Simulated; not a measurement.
# Charge state −2 of V_Ga-H in GaN (P6_3mc), part 2 of 2

How does the lattice of GaN (P6_3mc) respond to V_Ga-H at charge −2, and which states lie at the filling edge? The model is a cell of 72 host atoms with 1 Ga taken out and 1 H put in.

Plane-wave PAW DFT, r2SCAN and HSE06; relaxation and single points of a defect supercell at fixed charge in a uniform background.

So far. Step 3 (Levels and charges at this geometry): Under r2SCAN at the first k-point of a 2×2×2 shifted mesh, the highest filled state is spread over 5 of 72 atoms, and the lowest empty one, 3.10 eV above it, is spread over 67 of 72 atoms.

### Step 4. Geometry, HSE06

Level of this step: plane-wave PAW DFT, HSE06; relaxation of all atoms of a supercell at fixed charge in a uniform background; PAW set soft_1.

A change of functional changes the forces, most of all where a carrier localises, so the structure is relaxed again under HSE06.

The sampling is now one point at (¼, ¼, ¼).

Input file qm2.hrelax/input.yaml:

```yaml
crystal:
  checkpoint: "../qm2.relax.run"
  host: checkpoint
total_charge: -2
basis:
  ecutwfc: 420
  xc_grid: 2
hamiltonian:
  xc: hse06
  pseudopotentials: { kind: paw, paw: { folder: soft_1 } }
kpoints:
  mp_grid: { grid: [1, 1, 1], shift: [0.25, 0.25, 0.25] }
scf:
  occupations: { method: fixed }
  max_iter: 100
output:
  forces: true
  charged_corrections:
    epsilon: [5.83, 5.83, 6.02]
    static_epsilon: [10.1, 10.1, 11.19]
    defect_position: [0.444444, 0.555556, 0.499553]
relax:
  f_tol: 0.03
  max_steps: 40
  escape_saddle: false
checkpoint:
  write: "../qm2.hrelax.run"
  compress: false
  write_wavefunctions: true
  write_every: 100000
```

Started as:

```sh
$ dft run input.yaml --threads 32 --pin off --max-ram 84787MiB --backend cuda --events-out ev --progress --plain --runs-dir out --max-vram 78GiB
```

Numbers of over 12 decimals in the logs are rounded to 6 here.

The program printed:

```text
[...]
Warning: kpoints.mp_grid.shift: disabling space-group detection — at a shift other than 0 and half a step a hybrid functional's run that is held to the crystal's symmetry can end above its lowest state, and by default nothing tells of it, so the full k-mesh [...]
[...]
exact exchange: scf.exx.singularity resolves to wigner_seitz, which cuts the screened interaction at the faces of the exchange supercell's Wigner-Seitz cell, so that each pair interacts once, at the shortest of its separations (the periodic images that this [...]
[...]
davidson cushion auto → on  (no smearing: the cushion is to keep the highest requested band from converging to the state above it; pin scf.eigensolver.cushion to override)
[...]
Crystal: 72 atoms, lattice volume = 818.845 Å³
Basis set: ecut = 420 eV, 15995 PW (Γ), exchange–correlation on 128×128×144 points (8 copies of the dense FFT grid, shifted against one another)
[...]
Free energy (F): -146272.085521 eV
[...]
Internal energy: -146272.085521 eV  (E = F + TS)
E sigma→0 (E₀):  -146272.085521 eV
Fermi energy:    9.325700 eV
[...]
--- Forces (eV/Å), atoms counted from 1 ---
  atom   1  Ga    -0.00049635     0.00498326    -0.00596922
  atom   2  Ga    -0.00080394     0.01671203    -0.01634810
  [... 4 atoms left out ...]
  [... 66 more lines of this table ...]
  max |Σ_I F_I| component: 1.36e-3 eV/Å
[...]
--- Band table (eV) ---
[...]
guard bands above this table: 36 of the run's 391 bands. The solve was not asked for them (output.publish_guard_bands: true or output.eigenvalues: true publishes all)
--- Relaxed structure (2 steps of the walk, 2 accepted, 0 SCFs on fresh bases) ---
  F+E_penalty+E_count = -146272.08552086 eV   max|allowed force component| = 2.661e-2 eV/Å
  atoms:
    - { symbol: Ga, position: [0.222676, 0.111581, 0.249722] }
    - { symbol: Ga, position: [0.115943, 0.229620, 0.497320] }
    [... 4 atoms left out ...]
  [... 66 more lines of this table ...]
```

Elapsed: 12 s, on 1 × NVIDIA GB200 with 32 threads of Arm Neoverse V2, shared host; peak memory 2.4 GiB; 49 s of CPU time.

Step by step:

```tsv
step	energy less that of the first step (eV)	largest force component (eV/Å)
1	0.0000	0.0775
2	-0.0013	0.0266
```

The atoms that moved most (Å):

```tsv
atom	dx	dy	dz	length
N39	0.000	0.000	0.012	0.012
N34	0.006	-0.003	-0.003	0.008
N11	-0.006	-0.003	-0.004	0.008
H72	0.000	0.004	-0.003	0.005
```

The largest force component ends at 0.0266 eV/Å, within the tolerance of 0.03 eV/Å. The energy fell by 0.00 eV.

Neighbours of the ideal centre at the end:

```tsv
atom	distance (Å)
H72	0.952
N42	1.985
N34	2.057
N11	2.065
N39	2.079
Ga13	3.109
Ga36	3.111
Ga26	3.123
Ga2	3.125
Ga57	3.138
Ga9	3.141
Ga33	3.144
Ga10	3.146
Ga44	3.155
Ga65	3.173
Ga40	3.180
```

Neighbours of the added atoms: H72: N42 1.03, Ga40 2.46, Ga41 2.47 Å.

### Step 5. Levels and charges at this geometry

This run also reports how far each state near the gap is spread.

Input file qm2.hyb/input.yaml:

```yaml
crystal:
  checkpoint: "../qm2.hrelax.run"
  host: checkpoint
total_charge: -2
basis:
  ecutwfc: 420
  xc_grid: 2
hamiltonian:
  xc: hse06
  pseudopotentials: { kind: paw, paw: { folder: soft_1 } }
kpoints:
  mp_grid: { grid: [1, 1, 1], shift: [0.25, 0.25, 0.25] }
scf:
  occupations: { method: fixed }
  max_iter: 100
output:
  forces: true
  charged_corrections:
    epsilon: [5.83, 5.83, 6.02]
    static_epsilon: [10.1, 10.1, 11.19]
    defect_position: [0.444444, 0.555556, 0.499553]
  eigenvalues: true
  eigenstates: { localisation: true }
checkpoint:
  read: "../qm2.hrelax.run"
  write: "../qm2.hyb.run"
  compress: false
  write_wavefunctions: false
  write_every: 100000
```

The program printed:

```text
[...]
GPU FFT provider: cuFFT
GPU libraries: cuBLAS 13.8.1, cuFFT 12.4.0, cuSOLVER 12.3.2
[...]
Crystal: 72 atoms, lattice volume = 818.845 Å³
Basis set: ecut = 420 eV, 15995 PW (Γ), exchange–correlation on 128×128×144 points (8 copies of the dense FFT grid, shifted against one another)
Bands: 391, of which v1, the nominal top of the filled ones, is band 319 counted from 1 (318 counted from 0)
Symmetry: 1 space group operations
k-points: 1
[...]
GPU buffer pool allocated for 294912 grid points (all kernels)
GPU transforms: local potential and band sums: pruned to the plane-wave sphere, on 64×64×72
[...]
Frozen-core exchange: fock
[...]
SCF iter   2: F=-146272.085521 eV  HF=-146272.085521 eV  |Δ(HF+E_count)|=   6.78e-9  Δρ=2.02e-6  dr2=4.84e-8  Hψ=1054
SCF 1 converged in 2 iterations: F = -146272.085521 eV  dr2 = 4.84e-8
[...]
hybrid outer 1: dexx = +6.285e-9 eV, tail = 1.08e-7 eV
[...]
SCF 2 converged in 4 iterations: F = -146272.085521 eV  dr2 = 9.48e-10
[...]
Free energy (F): -146272.085521 eV
[...]
Internal energy: -146272.085521 eV  (E = F + TS)
E sigma→0 (E₀):  -146272.085521 eV
Fermi energy:    9.325682 eV
[...]
--- Forces (eV/Å), atoms counted from 1 ---
  atom   1  Ga    -0.00057758     0.00497608    -0.00607557
  atom   2  Ga    -0.00113826     0.01628444    -0.01657932
  [... 4 atoms left out ...]
  [... 66 more lines of this table ...]
  max |Σ_I F_I| component: 4.70e-5 eV/Å
[...]
--- Band table (eV) ---
[...]
```

It took 6.8 s on 1 × NVIDIA GB200 with 32 threads; peak memory 2.5 GiB; 36 s of CPU time.

Under HSE06 at one point at (¼, ¼, ¼), the highest filled state is spread over 5 of 72 atoms, and the lowest empty one, 4.02 eV above it, is spread over 67 of 72 atoms.

From the caveats of place-levels on the HSE06 run of this state at one point at (¼, ¼, ¼), each cut to its opening words:

- charge −2: how wide its charge is, is not read beside other atoms or cores, and a band state would take no correction
- charge −2: its alignment with the host at atomic sites is doubtful: the mean over the far sites moves by +0.0818 eV from their farther parts to their nearer, more than [...]

### Step 6. Summary of results

| Property | Result |
| --- | --- |
| charge | −2 |
| total moment | none, the run has no spin polarisation |
| energy gained in the first finished relaxation of this state as set up | 2.51 eV, from the start as set up |
| largest displacement from the places given at the start (HSE06) | 0.13 Å, counted against the far atoms |
| atoms nearest to the centre (HSE06) | H 0.95, N 1.98, N 2.06, N 2.07, N 2.08, Ga 3.11, Ga 3.11, Ga 3.12, Ga 3.13, Ga 3.14, Ga 3.14, Ga 3.14, Ga 3.15, Ga 3.16 Å |
| correction by place-levels, image charge and alignment (HSE06) | 1.40 eV |
| highest filled state at the first k-point (r2SCAN, 2×2×2 shifted mesh) | spread over 5 of 72 atoms |
| lowest empty state at the first k-point (r2SCAN, 2×2×2 shifted mesh) | 3.10 eV above it, spread over 67 of 72 atoms |
| highest filled state at the first k-point (HSE06, one point at (¼, ¼, ¼)) | spread over 5 of 72 atoms |
| lowest empty state at the first k-point (HSE06, one point at (¼, ¼, ¼)) | 4.02 eV above it, spread over 67 of 72 atoms |

At charge −2 the cell relaxes by 2.51 eV from its start (a figure that depends in part on that start) in its first finished relaxation; after the last one (HSE06) atoms stand up to 0.13 Å from the places given at the start; at the first k-point (r2SCAN, 2×2×2 shifted mesh) the highest filled state is spread over 5 of 72 atoms and the lowest empty one lies 3.10 eV above it. place-levels (HSE06) holds charge −2 at 0 μB (lowest) and 2 μB (3.23 eV over the lowest), and puts (−1/−2) at 1.81 eV above the valence top, with a gap of 3.20 eV. The energy fell by 2.510 eV from the randomly displaced start; against the sites as typed, N39 ends farthest off, by 0.12 Å, once the mean shift is taken out. Under HSE06, first to last step the energy falls by 0.001 eV; the largest move, 0.012 Å, is that of N39. What this leaves open (HSE06 results): one k-point off the zone centre stands for the whole zone.

[Logs are printed without paths, hosts, clocks, repeated set-up lines and the standing remarks that a program may print on its own settings, such as how far it seeks lower states.]

[Hosts, paths, dates, database ids (printed as entryN), source tags and the programs' standing remarks are cut or masked in the printed files.]

[A defect's name tells the site on which it was built; relaxed atoms can leave that site.]

[For some hosts the program warned that the k-mesh of the response run may be too coarse for force constants and the static dielectric constant; such warnings are not shown here.]
